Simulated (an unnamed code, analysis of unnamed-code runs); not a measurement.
# Charge state +1 of V_Cl in AlClO (Pmmn), part 2 of 2

Aim: the structure, spin and electronic states of V_Cl in AlClO (Pmmn) with charge +1. The model is a cell of 48 host atoms with 1 Cl taken out.

unnamed code; plane-wave PAW DFT, PBEsol; relaxation and single points of a defect supercell at fixed charge in a uniform background.

So far: Set-up; Relaxation, PBEsol.

## 3. Levels and charges at this geometry

Level of this step: plane-wave PAW DFT, PBEsol; single point of a charged defect supercell on the structure relaxed with PBEsol (unnamed code).

This run also reports how far each state near the gap is spread.

Input file qp1.point/input.yaml:

```yaml
crystal:
  checkpoint: "../qp1.relax_smeared.run"
  host: checkpoint
total_charge: 1
basis:
  ecutwfc: 420
  xc_grid: 2
hamiltonian:
  xc: pbesol
kpoints:
  mp_grid: { grid: [1, 1, 1] }
scf:
  occupations: { method: fermi_dirac, width: 0.01 }
  max_iter: 80
output:
  forces: true
  eigenvalues: true
  charged_corrections:
    epsilon: [3.43, 2.94, 3.12]
    static_epsilon: [9.45, 5.08, 4.65]
    defect_position: [0.5, 0.5, 0.698362]
  eigenstates: { localisation: true }
  populations: true
  band_densities: [{ bands: [v1, v1] }, { bands: [c1, c1] }]
  write_density: true
  write_potential: true
  volumetric_format: npy
checkpoint:
  read: "../qp1.relax_smeared.run"
  write: "../qp1.point.run"
  compress: false
  write_wavefunctions: false
  write_every: 100000
```

Launch:

```bash
> dft run input.yaml --threads 4 --pin off --max-ram 7536MiB --backend cpu --events-out ev --progress --plain --runs-dir out
```

Numbers of over 12 decimals in the logs are rounded to 6 here.

Log:

```text
[...]
Warning: at least one further symmetry operation maps every atom of the structure, as the run holds it, onto an atom to within 2.68e-5 (fractional), and is not used: no operation is sought that the atoms, as the run holds them, miss by more than 2.00e-5, [...]
crystal.checkpoint: the structure is that of <dir>, a `relax` run, at its step 6: its result, under pbesol at a charge of 1 e; 47 atoms read, 0 with a starting moment; crystal.structure_sha256 for this input is
[...]
Crystal: 47 atoms, lattice volume = 757.059 Å³
Basis set: ecut = 420 eV, 14763 PW (Γ), exchange–correlation on 144×144×120 points (8 copies of the dense FFT grid, shifted against one another)
Bands: 171, of which v1, the nominal top of the filled ones, is band 124 counted from 1 (123 counted from 0)
Symmetry: 1 space group operations
[...]
k-points: 1
[...]
SCF iter   1: F=—  HF=-33355.394810 eV  |F-HF|=—  |Δ(HF+E_count)|=         —  Δρ=2.39e-6  dr2=6.65e-8  ethr=8.49e-11  ⟨swp⟩=5.0  Hψ=411  notcnv=0
[...]
SCF iter   2: F=-33355.394810 eV  HF=-33355.394810 eV  |F-HF|=1.07e-8  |Δ(HF+E_count)|=   9.60e-9  Δρ=1.36e-6  dr2=2.84e-8  ethr=2.68e-11  ⟨swp⟩=8.0  Hψ=989  notcnv=0
SCF 1 converged in 2 iterations: F = -33355.394810 eV  dr2 = 2.84e-8
[...]
WARN: The input density's exchange-correlation potential varies sharply where the density is thin. Do not read a vacuum level from v_tot or v_xc, or from such a field of the output density. [...]
SCF converged after 2 iterations
Free energy (F): -33355.394810 eV
[...]
Internal energy: -33355.394810 eV  (E = F + TS)
E sigma→0 (E₀):  -33355.394810 eV
Fermi energy:    5.231195 eV
[...]
--- Forces (eV/Å), atoms counted from 1 ---
  atom   1  Al     0.00038689     0.00102684     0.00055809
  atom   2  Al    -0.00021460     0.00056012     0.00048712
  [... 11 atoms left out ...]
  atom  14  Al     0.00046402     0.00041217     0.00271875
  [... 3 atoms left out ...]
  atom  18  Cl    -0.00075447    -0.00016788    -0.00184068
  [... 3 atoms left out ...]
  atom  22  O     -0.00011934     0.00184252    -0.00126409
  [... 2 atoms left out ...]
  atom  25  Al    -0.00066000     0.00027729     0.00256923
  [... 4 atoms left out ...]
  atom  30  Cl     0.00022397    -0.00018989    -0.00137581
  [... 2 atoms left out ...]
  atom  33  O      0.00039007     0.00272891    -0.00185396
  [... 7 atoms left out ...]
  atom  41  Cl    -0.00052841     0.00021202     0.00195645
  [... 2 atoms left out ...]
  atom  44  O     -0.00011215    -0.00191275    -0.00102748
  atom  45  O      0.00067890    -0.00223960    -0.00145252
  atom  46  O     -0.00054213    -0.00003721     0.00132262
  [... 1 atom left out ...]
  max |Σ_I F_I| component: 6.94e-5 eV/Å
[...]
F Makov-Payne    = n/a  (the rows are of the electrons' constant alone; dft place-levels tells what screens the charge)
[...]
--- Band table (eV) ---
[...]
--- Löwdin populations: 47 sites ---
  site symbol       q [e]
     0     Al      1.8733
     1     Al      1.8733
  [... 11 atoms left out ...]
    13     Al      1.7518
  [... 3 atoms left out ...]
    17     Cl      7.1538
  [... 3 atoms left out ...]
    21      O      6.8046
  [... 2 atoms left out ...]
    24     Al      1.7518
  [... 4 atoms left out ...]
    29     Cl      7.1538
  [... 2 atoms left out ...]
    32      O      6.8046
  [... 7 atoms left out ...]
    40     Cl      7.1717
  [... 2 atoms left out ...]
    43      O      6.8046
    44      O      6.8046
    45      O      6.7826
  [... 1 atom left out ...]
  spilling = 0.008404 (of n_electrons = 248.000000)
--- Band densities, each state counted as filled ---
  window                                       electrons  max residual (eV)  cut levels
  bands: [v1, v1]                               2.000000             1.5e-9           0
  bands: [c1, c1]                               2.000000             9.5e-5           0
```

The job ended after 1.8 s (4 threads of Intel Xeon 6975P-C (Granite Rapids), shared host; peak memory 0.83 GiB; 5.6 s of CPU time).

From eigenstates.tsv, first k-point; energies on the run's zero. The participation number counts the atoms that a state is spread over, of 47; bands count from 0.

```
spin  band  energy (eV)  occupation  participation  largest share on  share
both   118        2.455        2.00           16.1               Cl8   0.09
both   119        2.582        2.00           11.0              Cl19   0.11
both   120        2.628        2.00            9.8               Cl7   0.11
both   121        2.661        2.00            5.1               Cl6   0.22
both   122        2.692        2.00            7.2              Cl17   0.21
both   123        2.858        2.00            8.7              Cl20   0.13
both   124        7.604        0.00           12.9              Al14   0.16
both   125        9.001        0.00           34.0              Al14   0.07
both   126        9.643        0.00           27.0               Al4   0.07
both   127        9.741        0.00           21.2              Al26   0.09
both   128        9.751        0.00           36.9              Al15   0.05
```

Under PBEsol at the zone centre alone, the highest filled state is spread over 9 of 47 atoms, and the lowest empty one, 4.75 eV above it, is spread over 13 of 47 atoms.

Löwdin populations of the atoms near the centre, and their excess over far atoms of the same element, which can also hold differences between inequivalent host sites (the log counts sites from 0):

```
atom  distance from the centre (Å)  electrons  excess
Al14                          2.50      1.752  -0.116
Al25                          2.50      1.752  -0.116
 O46                          2.68      6.783  -0.019
Cl18                          2.95      7.154  -0.005
Cl30                          2.96      7.154  -0.005
 O44                          3.19      6.805   0.003
 O45                          3.20      6.805   0.003
 O22                          3.20      6.805   0.003
```

Smooth density of the highest filled band in the ac plane at fractional y = 0.500, through the centre, with atoms of Cl and O within 0.45 Å of it.

Ten steps, logarithmic in the rise over the least value, from '_' (0.00 × 1e-2 Å⁻³) to '@' (8.17 × 1e-2 Å⁻³), each cell a mean:
```
__________..::::..____________________....::__________
__________........____________________......__________
______________________________________________________
______________________________________________________
______________________________________________________
______________________________________________________
______________________________________________________
______________________________________________________
______________________________________________________
______________________________________________________
______________________________________________________
______________________________________________________
______..::::..__..::..____________..::..__::::..______
____..::==++==--++==--..________::--====::++++--..____
____..==**%%##**%%##==::________--**####++%%##++--____
____::++%%@@%%##@@%%**::______..==##@@@@##@@@@##==..__
____::++%%@@%%%%@@%%**--______..==##@@@@##@@@@##==..__
____::==**##**++####++::______..--**####==####++--..__
____..--==++----++++--..________::==++==::==++==::____
______::::::....::--::__________..::::..__::::::..____
______....______......____________....______....______
______________________________________________________
______________________________________________________
```
Columns run along a (9.6 Å), rows up along c (8.3 Å). Atoms in or near the plane, at fractional coordinates: Cl at (0.00, 0.70), Cl at (0.25, 0.30), O at (0.25, 0.95), O at (0.00, 0.05), Cl at (0.75, 0.30), O at (0.75, 0.95), O at (0.50, 0.02).

Smooth density of the lowest empty band in the ac plane at fractional y = 0.500, through the centre, with atoms of Cl and O within 0.45 Å of it.

Values in Å⁻³, 12 rows by 16 columns, each cell a mean:
```
0.00 0.00 0.00 0.01 0.05 0.01 0.01 0.04 0.08 0.01 0.00 0.04 0.02 0.00 0.00 0.00
0.00 0.00 0.00 0.00 0.01 0.01 0.05 0.05 0.05 0.05 0.02 0.01 0.00 0.00 0.00 0.00
0.00 0.00 0.00 0.00 0.01 0.02 0.05 0.07 0.07 0.06 0.03 0.01 0.00 0.00 0.00 0.00
0.00 0.00 0.00 0.00 0.00 0.01 0.03 0.03 0.03 0.03 0.02 0.01 0.00 0.00 0.00 0.00
0.00 0.00 0.00 0.00 0.00 0.01 0.01 0.01 0.01 0.01 0.01 0.00 0.00 0.00 0.00 0.00
0.00 0.00 0.00 0.00 0.00 0.00 0.00 0.00 0.00 0.00 0.00 0.00 0.00 0.00 0.00 0.00
0.00 0.00 0.00 0.00 0.00 0.00 0.00 0.00 0.00 0.00 0.00 0.00 0.00 0.00 0.00 0.00
0.00 0.00 0.00 0.00 0.00 0.00 0.00 0.00 0.00 0.00 0.00 0.00 0.00 0.00 0.00 0.00
0.00 0.00 0.00 0.00 0.01 0.00 0.00 0.00 0.00 0.00 0.00 0.01 0.00 0.00 0.00 0.00
0.00 0.00 0.00 0.00 0.00 0.00 0.00 0.01 0.01 0.01 0.00 0.00 0.00 0.00 0.00 0.00
0.00 0.00 0.00 0.00 0.00 0.00 0.01 0.01 0.02 0.01 0.00 0.00 0.00 0.00 0.00 0.00
0.01 0.00 0.00 0.00 0.00 0.00 0.00 0.06 0.10 0.01 0.00 0.00 0.00 0.00 0.00 0.01
```
Columns run along a (9.6 Å), rows up along c (8.3 Å). Atoms in or near the plane, at fractional coordinates: Cl at (0.00, 0.70), Cl at (0.25, 0.30), O at (0.25, 0.95), O at (0.00, 0.05), Cl at (0.75, 0.30), O at (0.75, 0.95), O at (0.50, 0.02).

Electrostatic potential energy in the ac plane at fractional y = 0.500, through the centre, with atoms of Cl and O within 0.45 Å of it. With pseudopotentials it is smooth inside the atoms' cores, unlike the true potential.

Values in eV, 12 rows by 16 columns, each cell a mean:
```
 -1   4   3 -29 -37  -3   4  -7 -11   3   3 -29 -38  -3   3   1
  5   4   5   0  -3   5   5   5   6   5   5   0  -4   5   3   4
-19   1   8   9   9   8   7   7   7   7   8   9   9   8   4 -14
-43 -11   9  10  10   9   9   9   9   9   9  10  10   9   0 -39
-18   3  10  11  10  10  10  10  10  10  10  10  11  10   7 -13
  9  10  11  11  10  10  10  10  10  10  10  10  11  11  10   9
 11  11  10   8   7   9  10  11  11  10  10   7   7  10  11  11
 10  10   6 -19 -28  -3   9  10  10  10   4 -23 -26   1  10  10
 10   9   2 -35 -43 -13   8  10  10   9  -2 -38 -41  -7   9  10
  9   7   5  -5 -10   2   7   8   9   7   4  -7  -9   3   7   8
-15   3   3   5   5   3   4   0  -3   4   3   4   5   4   4  -9
-37  -2   4  -6 -10   3   2 -29 -38  -3   3  -6 -10   3   4 -28
```
Columns run along a (9.6 Å; values clipped at the 3rd and 97th percentile), rows up along c (8.3 Å). Atoms in or near the plane, at fractional coordinates: Cl at (0.00, 0.70), Cl at (0.25, 0.30), O at (0.25, 0.95), O at (0.00, 0.05), Cl at (0.75, 0.30), O at (0.75, 0.95), O at (0.50, 0.02).

From the caveats of place-levels on the PBEsol run of this state at the zone centre alone, each cut to its opening words:

- charge +1: its only k-point is the zone centre, where a defect's energies can be off by tenths of an eV or more
- charge +1: its displacements don't fall off away from the defect: farther atoms stand 0.034 Å off the host's places

## 4. Outcome

```json
{"charge": "+1", "total moment": "none, the run has no spin polarisation", "energy gained in the first finished relaxation of this state as set up": "2.78 eV, from the randomly displaced start", "largest displacement from the ideal sites": "0.21 Å", "atoms nearest to the centre": "Al 2.50, Al 2.50, O 2.68, Cl 2.95, Cl 2.96, O 3.19, O 3.20, O 3.20, O 3.21 Å", "correction by place-levels, image charge and alignment (PBEsol)": "-0.01 eV", "highest filled state at the first k-point": "spread over 9 of 47 atoms", "lowest empty state at the first k-point": "4.75 eV above it, spread over 13 of 47 atoms"}
```

What this shows: At charge +1 the cell relaxes by 2.78 eV from its start (a figure that depends in part on that start) in its first finished relaxation; after the last one (PBEsol) atoms stand up to 0.21 Å from the ideal sites; at the first k-point the highest filled state is spread over 9 of 47 atoms and the lowest empty one lies 4.75 eV above it. place-levels (PBEsol) holds charge +1 at 0 μB, and puts (+1/0) at 3.59 eV above the valence top, with a gap of 5.65 eV. The energy fell by 2.775 eV from the randomly displaced start; against the sites as typed, Al25 ends farthest off, by 0.21 Å, once the mean shift is taken out. Against a neutral run at the same places, place-levels reads the difference in charge as narrow (1.63 Å where it is widest against the cell, wide from 1.65 Å); the carrier so read can be that of either run. Keep in mind: sampling at the zone centre alone can move energies of charged and open-shell states by tenths of an eV or more in cells of this size; the images are only 8.3 Å apart; PBEsol makes the gap too small and tends to spread out bound carriers.

[Logs are printed without paths, hosts, clocks, repeated set-up lines and the standing remarks that a program may print on its own settings, such as how far it seeks lower states.]

[Hosts, paths, dates, database ids (printed as entryN), source tags and the programs' standing remarks are cut or masked in the printed files.]

[A defect's name tells the site on which it was built; relaxed atoms can leave that site.]

[For some hosts the program warned that the k-mesh of the response run may be too coarse for force constants and the static dielectric constant; such warnings are not shown here.]
